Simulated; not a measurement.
# KAsF6 (R-3): H_i (bond centre, by F), q = −1, part 2 of 2

Aim: the structure, spin and electronic states of H_i (bond centre, by F) in KAsF6 (R-3) with charge −1. The model is a cell of 64 host atoms with 1 H put in.

Plane-wave PAW DFT, PBEsol; relaxation and single points of a defect supercell at fixed charge in a uniform background.

So far. Step 2 (Relaxing the atoms, PBEsol): Among the bonds that opened: F14–As58 1.75 to 2.92 Å.

### 3. Levels and charges at this geometry

Level of this step: plane-wave PAW DFT, PBEsol; single point of a charged defect supercell on the structure relaxed with PBEsol.

Defect states can disperse in a cell of this size, so the energy is taken again at a 2×2×2 shifted mesh, on the relaxed structure. This run also reports how far each state near the gap is spread.

The sampling is now a 2×2×2 shifted mesh.

Input file qm1.point/input.yaml:

```yaml
crystal:
  checkpoint: "../qm1.relax.run"
  host: checkpoint
total_charge: -1
basis:
  ecutwfc: 420
  xc_grid: 2
hamiltonian:
  xc: pbesol
kpoints:
  mp_grid: { grid: [2, 2, 2], shift: [0.5, 0.5, 0.5] }
scf:
  occupations: { method: fermi_dirac, width: 0.01 }
  max_iter: 100
output:
  forces: true
  eigenvalues: true
  charged_corrections:
    epsilon: [1.98, 1.98, 2.03]
    static_epsilon: [8.0, 8.0, 5.61]
    defect_position: [0.442025, 0.430776, 0.519555]
  eigenstates: { localisation: true }
  populations: true
  band_densities: [{ bands: [v1, v1] }, { bands: [c1, c1] }]
  write_density: true
  write_potential: true
  volumetric_format: npy
checkpoint:
  read: "../qm1.relax.run"
  write: "../qm1.point.run"
  compress: false
  write_wavefunctions: false
  write_every: 100000
```

Started as:

```console
> dft run input.yaml --threads 4 --pin off --max-ram 7536MiB --backend cpu --events-out ev --progress --plain --runs-dir out
```

Numbers of over 12 decimals in the logs are rounded to 6 here.

The log of the run:

```text
[...]
crystal.checkpoint: the structure is that of <dir>, a `relax` run, at its step 16: its result, under pbesol at a charge of -1 e; 65 atoms read, 0 with a starting moment; crystal.structure_sha256 for this input is
[...]
Crystal: 65 atoms, lattice volume = 929.417 Å³
Basis set: ecut = 420 eV, 18215 PW (Γ), exchange–correlation on 144×144×144 points (8 copies of the dense FFT grid, shifted against one another)
Bands: 330, of which v1, the nominal top of the filled ones, is band 265 counted from 1 (264 counted from 0)
Symmetry: 1 space group operations
[...]
k-points: 4 of 8 (time reversal used)
[...]
Stability of the state it starts from, as read at its close in the unpolarized treatment: not read negative (Ritz values of 1 − χ₀K, real part plus size of imaginary part, from 1.1 to 1.3, by its mixing steps under no symmetry)
[...]
iter 1 solved again at ethr=4.35e-8 eV; its pass at ethr=3.10e-3 eV (dr2=2.30e-4 eV) is discarded
[...]
SCF iter   4: F=-89087.513294 eV  HF=-89087.513294 eV  |F-HF|=3.33e-8  |Δ(HF+E_count)|=   1.95e-7  Δρ=2.31e-6  dr2=6.79e-8  ethr=1.89e-11  ⟨swp⟩=11.0  Hψ=9171  notcnv=0
SCF 1 converged in 4 iterations: F = -89087.513294 eV  dr2 = 6.79e-8
[...]
SCF converged after 4 iterations
Free energy (F): -89087.513294 eV
[...]
Internal energy: -89087.513294 eV  (E = F + TS)
E sigma→0 (E₀):  -89087.513294 eV
Fermi energy:    4.721057 eV
[...]
--- Forces (eV/Å), atoms counted from 1 ---
  atom   1  K      0.00079542    -0.00106317    -0.00276002
  atom   2  As    -0.00397461     0.00035029    -0.00474901
  [... 8 atoms left out ...]
  atom  11  F     -0.00029947     0.00260674    -0.00323405
  [... 2 atoms left out ...]
  atom  14  F     -0.00125719    -0.00694945    -0.00138117
  [... 8 atoms left out ...]
  atom  23  F      0.00321944    -0.00043647     0.00050570
  [... 8 atoms left out ...]
  atom  32  F     -0.00152871    -0.00109198     0.00284581
  [... 4 atoms left out ...]
  atom  37  F      0.00143189    -0.00062702    -0.00214822
  [... 5 atoms left out ...]
  atom  43  F      0.00492620    -0.00290291     0.00411184
  [... 8 atoms left out ...]
  atom  52  F     -0.00101606     0.00572054     0.00350973
  [... 5 atoms left out ...]
  atom  58  As    -0.00618614    -0.00567651    -0.00799324
  [... 6 atoms left out ...]
  atom  65  H      0.00001762     0.00631710     0.00484453
  max |Σ_I F_I| component: 5.03e-5 eV/Å
[...]
F Makov-Payne    = n/a  (the rows are of the electrons' constant alone; dft place-levels tells what screens the charge)
[...]
--- Band table (eV) ---
[...]
[... further k-points left out ...]
--- Löwdin populations: 65 sites ---
  site symbol       q [e]
     0      K      8.1861
     1     As     12.7752
  [... 8 atoms left out ...]
    10      F      7.4544
  [... 2 atoms left out ...]
    13      F      7.4719
  [... 8 atoms left out ...]
    22      F      7.5656
  [... 8 atoms left out ...]
    31      F      7.5621
  [... 4 atoms left out ...]
    36      F      7.5667
  [... 5 atoms left out ...]
    42      F      7.5608
  [... 8 atoms left out ...]
    51      F      7.4645
  [... 5 atoms left out ...]
    57     As     13.5211
  [... 6 atoms left out ...]
    64      H      0.6424
  spilling = 0.004976 (of n_electrons = 530.000000)
--- Band densities, each state counted as filled ---
  window                                       electrons  max residual (eV)  cut levels
  bands: [v1, v1]                               2.000000             3.1e-9           0
  bands: [c1, c1]                               2.000000             3.3e-5           0
```

It took 2.6 min on 4 threads of Arm Neoverse N1, shared host; peak memory 5 GiB.

The column dr2 measures how far the density is from self-consistency, as an energy; F and HF (Harris–Foulkes) agree once it is small.

Under PBEsol at a 2×2×2 shifted mesh the largest force component on this structure is 0.01 eV/Å.

From eigenstates.tsv, first k-point; energies on the run's zero. The participation number counts the atoms that a state is spread over, of 65; bands count from 0.

```
spin  band  energy (eV)  occupation  participation  largest share on  share
both   259        0.985        2.00            4.5               F43   0.29
both   260        1.181        2.00            4.4               F43   0.30
both   261        1.249        2.00            3.7               F23   0.41
both   262        1.262        2.00            4.2               F32   0.29
both   263        1.540        2.00            4.3               F23   0.30
both   264        3.361        2.00            6.8              As58   0.22
both   265        6.179        0.00           36.1              As18   0.07
both   266        6.413        0.00           18.7              As18   0.12
both   267        6.422        0.00           18.8              As50   0.15
both   268        6.522        0.00           28.2               As2   0.10
both   269        6.585        0.00           33.4               As2   0.07
```

Under PBEsol at the first k-point of a 2×2×2 shifted mesh, the highest filled state is spread over 7 of 65 atoms, and the lowest empty one, 2.82 eV above it, is spread over 36 of 65 atoms.

Löwdin populations of the atoms near the centre, and their excess over far atoms of the same element, which can also hold differences between inequivalent host sites (the log counts sites from 0):

```
atom  distance from the centre (Å)  electrons  excess
As58                          0.98     13.521   0.745
 H65                          0.99      0.642       -
 F14                          1.94      7.472   0.016
 F23                          2.10      7.566   0.110
 F37                          2.14      7.567   0.111
 F32                          2.31      7.562   0.106
 F43                          2.35      7.561   0.105
 F52                          2.75      7.464   0.008
```

Smooth density of the highest filled band in the ab plane at fractional z = 0.520, through the centre, with atoms of As and F and H within 0.45 Å of it.

Ten even steps from '_' (-0.19 Å⁻³) to '@' (0.36 Å⁻³), each cell a mean:
```
--------------------------------------------------------
--------------------------------------------------------
--------------------------------------------------------
--------------------------------------------------------
--------------------------------------------------------
--------------------------------------------------------
--------------------------------------------------------
--------------------------------------------------------
--------------------------------------------------------
--------------------------------------------------------
------------------------======--------------------------
----------------------==**==__--==----------------------
--------------------==**@@%%==++==----------------------
--------------------==**%%@@%%++------------------------
--------------------==++****++==------------------------
------------------------====----------------------------
----------------==**------------------------------------
--------------======------------------------------------
--------------====--------------------------------------
--------------------------------------------------------
--------------------------------------------------------
--------------------------------------------------------
--------------------------------------------------------
--------------------------------------------------------
```
Columns run along a (9.9 Å), rows up along b (9.9 Å). Atoms in or near the plane, at fractional coordinates: As at (0.99, 0.99), F at (0.30, 0.28), As at (0.01, 0.51), F at (0.39, 0.87), As at (0.50, 0.00), F at (0.90, 0.36), As at (0.51, 0.51), F at (0.89, 0.86), H at (0.38, 0.36).

Smooth density of the lowest empty band in the ab plane at fractional z = 0.520, through the centre, with atoms of As and F and H within 0.45 Å of it.

Values in units of 1e-2 Å⁻³, 13 rows by 16 columns, each cell a mean:
```
 1.4  0.3  0.0  0.0  0.0  0.0  0.3  1.0  1.2  0.5  0.0  0.0  0.0  0.0  0.5  1.3
 0.2  0.0  0.0  0.0  0.1  0.3  2.9  0.3  0.2  0.0  0.0  0.0  0.0  0.1  2.0  0.3
 0.0  0.0  0.1  0.1  0.1  0.3  0.2  0.0  0.0  0.0  0.0  0.0  0.1  0.2  0.2  0.0
 0.0  0.0  0.1  0.1  0.1  0.1  0.0  0.0  0.0  0.0  0.0  0.0  0.0  0.1  0.1  0.0
 0.2  0.3  0.3  0.0  0.0  0.0  0.0  0.0  0.0  0.0  0.0  0.0  0.0  0.0  0.0  0.1
 1.2  1.0  0.1  0.0  0.0  0.0  0.0  0.0  0.0  0.0  0.0  0.0  0.0  0.0  0.1  1.2
-0.5  1.3  0.1  0.0  0.0  0.0  0.1  0.1  0.0  0.0  0.0  0.0  0.0  0.0  0.4  1.5
 0.9  0.2  0.0  0.0  0.0  0.0  0.1  0.1  0.1  0.0  0.0  0.0  0.0  0.0  1.7  0.8
 0.0  0.0  0.0  0.0  0.0  0.0  0.0  0.0  0.0  0.0  0.0  0.0  0.1  0.3  1.4  0.5
 0.0  0.0  0.0  0.0  0.1  0.0  0.0  0.0  0.0  0.0  0.1  0.1  0.1  0.2  0.2  0.0
 0.0  0.0  0.0  0.0  0.0  0.0  0.0  0.0  0.0  0.0  0.1  0.1  0.1  0.1  0.0  0.0
 0.5  0.1  0.0  0.0  0.0  0.0  0.0  0.4  0.7  0.2  0.1  0.0  0.0  0.0  0.0  0.3
 1.4  0.7  0.0  0.0  0.0  0.0  0.4  1.3  0.2  1.2  0.1  0.0  0.0  0.0  0.6  1.4
```
Columns run along a (9.9 Å), rows up along b (9.9 Å). Atoms in or near the plane, at fractional coordinates: As at (0.99, 0.99), F at (0.30, 0.28), As at (0.01, 0.51), F at (0.39, 0.87), As at (0.50, 0.00), F at (0.90, 0.36), As at (0.51, 0.51), F at (0.89, 0.86), H at (0.38, 0.36).

Electrostatic potential energy in the ab plane at fractional z = 0.520, through the centre, with atoms of As and F and H within 0.45 Å of it. With pseudopotentials it is smooth inside the atoms' cores, unlike the true potential.

Ten even steps from '0' (-29 eV) to '9' (10 eV), each cell a mean:
```
7356899999863685378999997448
3478999998533334689999997533
7889999994001678899999971026
9999999992003899999999940028
9999999997458999999999973379
9999999999999999999999999999
9997799999999999999999999999
9961179999999999977999999999
7741389999999887767999999998
3346899999997544578999999875
7635899999985476368999999744
9945899999974899458999998637
7536899999874686479999998635
3468999999886445789999997433
7889999998668888999999981005
9999999865368999999999960006
9999999300589999999999984369
9999998100699999999999999999
9999999646999999999999999999
9999999999999999855999999999
8889999999999888634999999998
5678999999987544568999999875
4358999999974464368999998743
9447899999863898368999998548
```
Columns run along a (9.9 Å; values clipped at the 3rd and 97th percentile), rows up along b (9.9 Å). Atoms in or near the plane, at fractional coordinates: As at (0.99, 0.99), F at (0.30, 0.28), As at (0.01, 0.51), F at (0.39, 0.87), As at (0.50, 0.00), F at (0.90, 0.36), As at (0.51, 0.51), F at (0.89, 0.86), H at (0.38, 0.36).

### 4. Summary of results

```
charge                                                                 : −1
total moment                                                           : none, the run has no spin polarisation
energy gained in the first finished relaxation of this state as set up : 22.28 eV, from the start as set up
largest displacement from the places given at the start                : 1.08 Å
neighbours of H65                                                      : F 0.99, As 1.97, F 2.75, F 2.79, F 2.82, F 2.90, K 2.93, F 2.94, F 2.96 Å
highest filled state at the first k-point                              : spread over 7 of 65 atoms
lowest empty state at the first k-point                                : 2.82 eV above it, spread over 36 of 65 atoms
```

In words: At charge −1 the cell relaxes by 22.28 eV from its start (a figure that depends in part on that start) in its first finished relaxation; after the last one (PBEsol) atoms stand up to 1.08 Å from the places given at the start; at the first k-point the highest filled state is spread over 7 of 65 atoms and the lowest empty one lies 2.82 eV above it. The energy fell by 22.277 eV from the randomly displaced start; against the sites as typed, F14 ends farthest off, by 1.08 Å, once the mean shift is taken out. H65 ends 0.99 Å from where it was put, so the defect's name tells the start alone. Atoms in the farther half of the cell moved by 0.11 Å (median): the host may distort by itself, the coarse k-points may move its atoms, or the cell is too small for the defect's strain, so these moves and energies may not be those of an isolated defect. Limits: PBEsol makes the gap too small and tends to spread out bound carriers.

[Logs are printed without paths, hosts, clocks, repeated set-up lines and the standing remarks that a program may print on its own settings, such as how far it seeks lower states.]

[Hosts, paths, dates, database ids (printed as entryN), source tags and the programs' standing remarks are cut or masked in the printed files.]

[A defect's name tells the site on which it was built; relaxed atoms can leave that site.]

[For some hosts the program warned that the k-mesh of the response run may be too coarse for force constants and the static dielectric constant; such warnings are not shown here.]
